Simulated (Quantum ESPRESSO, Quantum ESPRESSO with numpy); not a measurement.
# What limits the mobility in Al2O3

Wanted: Fröhlich constants, polaron energies and a first estimate of mobilities in Al2O3. The cell was relaxed beforehand at this level; its volume lies 1.4 % over that of the starting entry.

Program: Quantum ESPRESSO 7.5. Level of theory: DFT PBEsol, scalar-relativistic, plane waves, GBRV ultrasoft pseudopotentials. Results are calculated unless marked as measured.

Report form: the programs' logs are mostly left out.

## (1) Starting point

The structure is trigonal, space group R3m (No. 160). The conventional cell has a = 3.020 Å, b = 3.020 Å, c = 17.337 Å, α = 90.00°, β = 90.00°, γ = 120.00°. Nearest to Al lie 6 O at 1.97 to 1.99 Å. Al has 5 O at 1.74 to 1.96 Å nearest. Nearest to O lie 3 Al at 1.74 Å. Nearest to O lie 4 Al at 1.93 to 1.99 Å. O has 4 Al at 1.96 to 1.97 Å nearest. Farther neighbours and most contacts between anions are not listed.

Coordinates:

```cif
data_structure
_symmetry_space_group_name_H-M 'P 1'
_symmetry_Int_Tables_number 1
_cell_length_a 6.0362
_cell_length_b 6.0362
_cell_length_c 6.0362
_cell_angle_alpha 28.975
_cell_angle_beta 28.975
_cell_angle_gamma 28.975
_cell_volume 45.65
loop_
_atom_site_label
_atom_site_type_symbol
_atom_site_fract_x
_atom_site_fract_y
_atom_site_fract_z
_atom_site_occupancy
Al1 Al 0.80707 0.80707 0.80707 1
Al2 Al 0.30672 0.30672 0.30672 1
O3 O 0.97178 0.97178 0.97178 1
O4 O 0.41790 0.41790 0.41790 1
O5 O 0.19352 0.19352 0.19352 1
```

## (2) Ground state

The self-consistent density of the unstrained cell, on which its band runs build.

Input file scf.in:

```
&CONTROL
  calculation = 'scf'
  prefix      = 'x'
  outdir      = './tmp'
  pseudo_dir  = './pseudo'
  tprnfor     = .true.
  tstress     = .true.
/
&SYSTEM
  ibrav       = 0
  nat         = 5
  ntyp        = 2
  ecutwfc     = 45.0
  ecutrho     = 270.0
  occupations = 'fixed'
  nbnd        = 14
/
&ELECTRONS
  conv_thr         = 1.0d-12
  mixing_beta      = 0.7
  electron_maxstep = 100
/
ATOMIC_SPECIES
 Al     26.9815  Al.upf
 O      15.9990  O.upf
CELL_PARAMETERS angstrom
     1.510075589    0.871842548    5.778912514
    -1.510075589    0.871842548    5.778912514
     0.000000000   -1.743685096    5.778912514
ATOMIC_POSITIONS crystal
 Al     0.807071171   0.807071171   0.807071171
 Al     0.306718281   0.306718281   0.306718281
 O      0.971782199   0.971782199   0.971782199
 O      0.417903233   0.417903233   0.417903233
 O      0.193524096   0.193524096   0.193524096
K_POINTS automatic
 9 9 9 0 0 0
```

Launch:

```
OMP_NUM_THREADS=1 mpirun -n 4 pw.x -nk 4 -in scf.in > scf.out
```

The job ended after 42 s (4 MPI ranks of Arm Neoverse V1, shared host; peak memory 0.1 GiB).

This step gave:

```
free energy                  : -1505.6768 eV
energy per atom              : -301.1354 eV
volume per atom              : 9.130 Å³
pressure                     : -0.02033 GPa
gap on the ground-state mesh : 4.050 eV
```

At this level the gap is 4.05 eV on the k-mesh of the self-consistent run, which can miss the band edges.

## (3) Curvature at the band edges

Central differences along 13 directions give the curvature at each extremum. Two step lengths are used, which the caption names.

Input file bands.in:

```
&CONTROL
  verbosity = 'high'
  calculation = 'bands'
  prefix      = 'x'
  outdir      = './tmp'
  pseudo_dir  = './pseudo'
/
&SYSTEM
  nbnd = 23
  ibrav       = 0
  nat         = 5
  ntyp        = 2
  ecutwfc     = 45.0
  ecutrho     = 270.0
  occupations = 'fixed'
/
&ELECTRONS
  diago_full_acc = .true.
  diago_thr_init = 1.0d-9
  conv_thr         = 1.0d-12
  mixing_beta      = 0.7
  electron_maxstep = 100
/
ATOMIC_SPECIES
 Al     26.9815  Al.upf
 O      15.9990  O.upf
CELL_PARAMETERS angstrom
     1.510075589    0.871842548    5.778912514
    -1.510075589    0.871842548    5.778912514
     0.000000000   -1.743685096    5.778912514
ATOMIC_POSITIONS crystal
 Al     0.807071171   0.807071171   0.807071171
 Al     0.306718281   0.306718281   0.306718281
 O      0.971782199   0.971782199   0.971782199
 O      0.417903233   0.417903233   0.417903233
 O      0.193524096   0.193524096   0.193524096
K_POINTS crystal
 159
   0.000000000  0.000000000  0.000000000 1
   0.001922688 -0.001922688  0.000000000 1
   0.001110064  0.001110064 -0.002220129 1
   0.007357940  0.007357940  0.007357940 1
   0.002144480 -0.000574612 -0.001569868 1
   0.000574612 -0.002144480  0.001569868 1
   0.006562395  0.003843304  0.005202849 1
  -0.003843304 -0.006562395 -0.005202849 1
      [... 151 more points cut here ...]
```

Launch:

```
OMP_NUM_THREADS=1 mpirun -n 4 pw.x -nk 4 -in bands.in > bands.out
```

Run time: 38 s. Hardware: 4 MPI ranks; peak memory 0.09 GiB.

Numbers from this step:

| Property | Result |
| --- | --- |
| gap | 4.050 eV |
| least direct gap at the extrema | 4.050 eV |

Principal masses from central differences at 0.008 and 0.03 1/Å; none where several bands meet, where no mass tensor could be fitted or where the gap at the point is too small for a parabola; 0.04 and 0.08 1/Å away from Γ, extrapolated to zero step, since the plane-wave count jumps with k. Band extrema:

| band | point | k1 | k2 | k3 | valleys in the zone | degeneracy | E - E_VBM (eV) | direct gap there (eV) | m1 (m_e) | m2 (m_e) | m3 (m_e) | DOS mass of one valley (m_e) | conductivity mass (m_e) | non-parabolicity (1/eV) |
| --- | --- | --- | --- | --- | --- | --- | --- | --- | --- | --- | --- | --- | --- | --- |
| conduction | Γ | 0 | 0 | 0 | 1 | 1 | 4.05 | 4.05 | 0.341 | 0.341 | 0.39 | 0.357 | 0.356 | - |
| valence | Γ | 0 | 0 | 0 | 1 | 1 | 0 | 4.05 | 0.369 | 1.63 | 1.63 | 0.994 | 0.762 | - |
| valence | (-0.66,-0.5,-0.34) | 0.3373 | 0.5 | -0.3373 | 6 | 1 | -0.5212 | 7.207 | 0.907 | 3.47 | 5.36 | 2.56 | 1.9 | - |

The refined gap is 4.050 eV, within a few meV of the value on the ground-state mesh.

## (4) Zone-centre phonons and dielectric response

The response to fields and displacements at Γ gives ε∞, the Born charges and the optical modes.

Input file ph.in:

```
phonons
&INPUTPH
  prefix = 'x'
  outdir = './tmp'
  fildyn = 'g.dyn'
  tr2_ph = 1.0d-16
  epsil  = .true.
/
0.000000000 0.000000000 0.000000000
```

scf.in is that of step 2.

Launch:

```
OMP_NUM_THREADS=1 mpirun -n 4 ph.x -nk 4 -in ph.in > ph.out
```

The job ended after 22 min (4 MPI ranks; peak memory 0.21 GiB).

ε∞:

```
3.36 0.00 0.00
0.00 3.36 0.00
0.00 0.00 3.23
```

Born charge (rows field, columns displacement), before the sum rule (e), principal values of the symmetric part by kind of site:

| atom | atoms with these values | low | middle | high | mean |
| --- | --- | --- | --- | --- | --- |
| Al1 | 1 | 2.60 | 3.15 | 3.15 | 2.97 |
| Al2 | 1 | 2.67 | 2.67 | 3.24 | 2.86 |
| O3 | 1 | -2.01 | -2.01 | -1.66 | -1.89 |
| O4 | 2 | -2.10 | -1.91 | -1.91 | -1.97 |

In full for Al2:

```
2.67 0.00 0.00
0.00 2.67 0.00
0.00 0.00 3.24
```

Normalised displacements of the dynamical-matrix file; no sum rule. Modes at Γ, with each element's share of the kinetic energy:

| mode | frequency (cm⁻¹) | symmetry | Al % | O % |
| --- | --- | --- | --- | --- |
| 1 | 1.2 | E L_3 I+R | 53 | 47 |
| 2 | 1.2 | E L_3 I+R | 53 | 47 |
| 3 | 15.0 | A_1 L_1 I+R | 53 | 47 |
| 4 | 223.9 | E L_3 I+R | 77 | 23 |
| 5 | 223.9 | E L_3 I+R | 77 | 23 |
| 6 | 282.3 | A_1 L_1 I+R | 42 | 58 |
| 7 | 404.9 | E L_3 I+R | 23 | 77 |
| 8 | 404.9 | E L_3 I+R | 23 | 77 |
| 9 | 418.0 | E L_3 I+R | 12 | 88 |
| 10 | 418.0 | E L_3 I+R | 12 | 88 |
| 11 | 430.7 | A_1 L_1 I+R | 66 | 34 |
| 12 | 672.1 | A_1 L_1 I+R | 37 | 63 |
| 13 | 682.9 | A_1 L_1 I+R | 2 | 98 |
| 14 | 845.0 | E L_3 I+R | 35 | 65 |
| 15 | 845.0 | E L_3 I+R | 35 | 65 |

Displacements in mode 3 (15.0 cm⁻¹), the largest set to 1:
```
Al1  0.00  0.00 -1.00
Al2  0.00  0.00 -1.00
O3   0.00  0.00 -1.00
O4   0.00  0.00 -1.00
O5   0.00  0.00 -1.00
```

Displacements in mode 6 (282.3 cm⁻¹), the largest set to 1:
```
Al1  0.00  0.00 -0.41
Al2  0.00  0.00 -0.61
O3   0.00  0.00  1.00
O4   0.00  0.00  0.34
O5   0.00  0.00  0.38
```

The three lowest modes stand at up to 15 cm⁻¹ in size, where pure translations would give zero.

## (5) Modes, infrared intensities and the static constant

The dynamical matrix is diagonalised with the sum rule, and the modes' dipoles give the ionic part of the static constant.

Input file dynmat.in:

```
&INPUT
  fildyn = 'g.dyn'
  asr    = 'simple'
  fileig = 'dynmat.eig'
  lperm  = .true.
/
```

Launch:

```
dynmat.x -in dynmat.in > dynmat.out
```

It took 0.47 s on 1 thread; peak memory 0.21 GiB.

Unit eigenvectors of the mass-weighted matrix after the sum rule; no LO-TO term. Modes at Γ, with each element's share of the kinetic energy:

| mode | frequency (cm⁻¹) | symmetry | Al % | O % |
| --- | --- | --- | --- | --- |
| 1 | 0.0 | E L_3 I+R | 53 | 47 |
| 2 | 0.0 | E L_3 I+R | 53 | 47 |
| 3 | 0.0 | A_1 L_1 I+R | 53 | 47 |
| 4 | 223.9 | E L_3 I+R | 77 | 23 |
| 5 | 223.9 | E L_3 I+R | 77 | 23 |
| 6 | 282.0 | A_1 L_1 I+R | 42 | 58 |
| 7 | 404.8 | E L_3 I+R | 23 | 77 |
| 8 | 404.8 | E L_3 I+R | 23 | 77 |
| 9 | 418.0 | E L_3 I+R | 12 | 88 |
| 10 | 418.0 | E L_3 I+R | 12 | 88 |
| 11 | 430.4 | A_1 L_1 I+R | 66 | 34 |
| 12 | 671.9 | A_1 L_1 I+R | 37 | 63 |
| 13 | 682.7 | A_1 L_1 I+R | 2 | 98 |
| 14 | 845.0 | E L_3 I+R | 35 | 65 |
| 15 | 845.0 | E L_3 I+R | 35 | 65 |

Displacements in mode 4 (223.9 cm⁻¹), the largest set to 1:
```
Al1  1.00  0.43  0.00
Al2 -0.88 -0.38  0.00
O3  -0.83 -0.36  0.00
O4   0.25  0.11  0.00
O5   0.37  0.16  0.00
```

Displacements in mode 12 (671.9 cm⁻¹), the largest set to 1:
```
Al1  0.00  0.00 -0.75
Al2  0.00  0.00  0.29
O3   0.00  0.00 -0.76
O4   0.00  0.00  1.00
O5   0.00  0.00  0.53
```

Each mode apart, no LO-TO term. Infrared lines, with heights relative to the strongest:

| position (cm⁻¹) | lines merged | label | IR intensity, relative |
| --- | --- | --- | --- |
| 224 | 2 | E L_3 I+R | 4.4 |
| 282 | 1 | A_1 L_1 I+R | 95 |
| 405 | 2 | E L_3 I+R | 100 |
| 418 | 2 | E L_3 I+R | 44 |
| 430 | 1 | A_1 L_1 I+R | 5.1 |
| 672 | 1 | A_1 L_1 I+R | 16 |
| 683 | 1 | A_1 L_1 I+R | 0.2 |
| 845 | 2 | E L_3 I+R | 80 |

ε₀ (ions relaxed, fixed cell):

```
10.08  0.00  0.00
 0.00 10.08  0.00
 0.00  0.00 19.13
```

The highest mode in this list at Γ, 845.0 cm⁻¹, has its largest share on O (65 % of the kinetic energy). The infrared spectrum is led by the line at 405 cm⁻¹ (E L_3 I+R), followed by 282 (A_1 L_1 I+R) and 845 (E L_3 I+R).

## (6) Zone-centre modes with the field of longitudinal waves

Input file dynmat.in:

```
&INPUT
  fildyn = 'g.dyn'
  asr    = 'simple'
  fileig = 'dynmat.eig'
  q(1)   = 1.0
  q(2)   = 0.0
  q(3)   = 0.0
/
```

Launch:

```
dynmat.x -in dynmat.in > dynmat.out
```

Elapsed: 0.46 s, on 1 thread; peak memory 0.21 GiB.

## (7) Zone-centre modes with the field of longitudinal waves

Input file dynmat.in:

```
&INPUT
  fildyn = 'g.dyn'
  asr    = 'simple'
  fileig = 'dynmat.eig'
  q(1)   = 0.0
  q(2)   = 0.0
  q(3)   = 1.0
/
```

Launch:

```
dynmat.x -in dynmat.in > dynmat.out
```

The job ended after 0.47 s (1 thread; peak memory 0.21 GiB).

## (8) Models fed with these numbers

The masses and dielectric data now enter closed formulas: Feynman's polaron for polar coupling.

This step: DFT PBEsol, scalar-relativistic, plane waves, GBRV ultrasoft pseudopotentials (Quantum ESPRESSO with numpy post-processing).

This step gave:

- electron hydrogenic level: 28.2 meV, effective-mass donor or acceptor, conductivity mass and static constant
- electron bohr radius: 19.5 Å
- hole hydrogenic level: 60.5 meV, effective-mass donor or acceptor, conductivity mass and static constant
- hole bohr radius: 9.09 Å
- Fröhlich estimate of the gap shift: -409 meV, zero-point, weak-coupling estimate
- Wannier exciton binding: 300, 19.3 meV, with eps_inf and with eps_static

Isotropic Froehlich model, one effective LO mode; binding, v, w, mass and radius near 0 K, while the mobility takes v and w at 300 K. Polarons, by row:

| carrier | Froehlich alpha | alpha hw (meV) | Feynman binding energy (meV) | v | w | model mass v²/w² (band masses) | radius (Å) | Hellwarth mobility at 300 K (cm²/Vs) |
| --- | --- | --- | --- | --- | --- | --- | --- | --- |
| electron | 1.6 | 153 | 158 | 3.14 | 2.73 | 1.32 | 20.9 | 102 |
| hole | 2.68 | 256 | 267 | 3.32 | 2.56 | 1.68 | 9.47 | 21.6 |

Polar modes alone. Table of electron mobility, Hellwarth polaron by temperature:

| temperature (K) | electron mobility, Hellwarth polaron (cm²/Vs) |
| --- | --- |
| 100 | 64200 |
| 150 | 2300 |
| 200 | 465 |
| 300 | 102 |
| 400 | 49.4 |
| 500 | 32.6 |
| 700 | 20.5 |

Polar modes alone. Hole mobility, Hellwarth polaron against temperature:

| temperature (K) | hole mobility, Hellwarth polaron (cm²/Vs) |
| --- | --- |
| 100 | 13800 |
| 150 | 493 |
| 200 | 99.4 |
| 300 | 21.6 |
| 400 | 10.5 |
| 500 | 6.95 |
| 700 | 4.44 |

Formulas: α = (e²/4πε₀ħ)(1/ε∞ − 1/ε₀)√(m/2ħω) with the density-of-states mass of one valley; Feynman's variational v and w at temperature (Ōsaka), with Hellwarth's mobility on the conductivity mass; acoustic rate ∝ D² kT g(E)/C; Brooks–Herring impurities; elastic rates added at each energy, and the polar term solved with its in-scattering on Rode's ladder of energies E ± ħω; hydrogenic level 13.6 eV · m/ε₀² on the conductivity mass.

The models took:

| Quantity | Value |
| --- | --- |
| masses from | DFT PBEsol, scalar-relativistic, plane waves, GBRV ultrasoft pseudopotentials  |
| coupling from | DFT PBEsol, scalar-relativistic, plane waves, GBRV ultrasoft pseudopotentials  |
| ε∞ | 3.316  |
| ε static | 13.1  |
| LO energy | 95.66 meV, effective (Hellwarth-Biaggio B) |
| electron DOS mass | 0.357 m_e, one valley and band |
| electron conductivity mass | 0.356 m_e |
| electron valleys or bands | 1  |
| hole DOS mass | 0.994 m_e, one valley and band |
| hole conductivity mass | 0.762 m_e |
| hole valleys or bands | 1  |

## (9) Outcome

```yaml
electron_polaron: α = 1.6, binding 158 meV, Hellwarth mobility (polar modes) 102 cm²/Vs at 300 K
hole_polaron: α = 2.68, binding 267 meV, Hellwarth mobility (polar modes) 21.6 cm²/Vs at 300 K
electron_hydrogenic_level: 28.2 meV, effective-mass donor or acceptor, conductivity mass and static constant
electron_bohr_radius: 19.5 Å
hole_hydrogenic_level: 60.5 meV, effective-mass donor or acceptor, conductivity mass and static constant
hole_bohr_radius: 9.09 Å
froehlich_estimate_of_the_gap_shift: -409 meV, zero-point, weak-coupling estimate
wannier_exciton_binding: 300, 19.3 meV, with eps_inf and with eps_static
```

What this shows: Both carriers couple with intermediate strength, and form large polarons of raised mass. No relaxation-time mobility is given for the electron: no elastic constants were obtained for the acoustic part. No relaxation-time mobility is given for the hole: no elastic constants were obtained for the acoustic part. The continuum model cannot tell whether a carrier traps itself on a few atoms, as holes do in many halides and oxides. The masses differ strongly by direction, which one averaged mobility hides. These are closed-form models on parabolic, isotropic bands, good for trends. They leave out intervalley, optical deformation and piezoelectric scattering, so where polar coupling is weak the mobilities can be several times too high, for holes up to ten times. Semilocal functionals usually give gaps that are too small, and light masses that are too light along with them.

[Launcher and loader lines and one remark on files are left out of these logs.]

[Logs are printed without paths, hosts, clocks, repeated set-up lines and the standing remarks that a program may print on its own settings, such as how far it seeks lower states.]

[Hosts, paths, dates, database ids (printed as entryN), source tags and the programs' standing remarks are cut or masked in the printed files.]
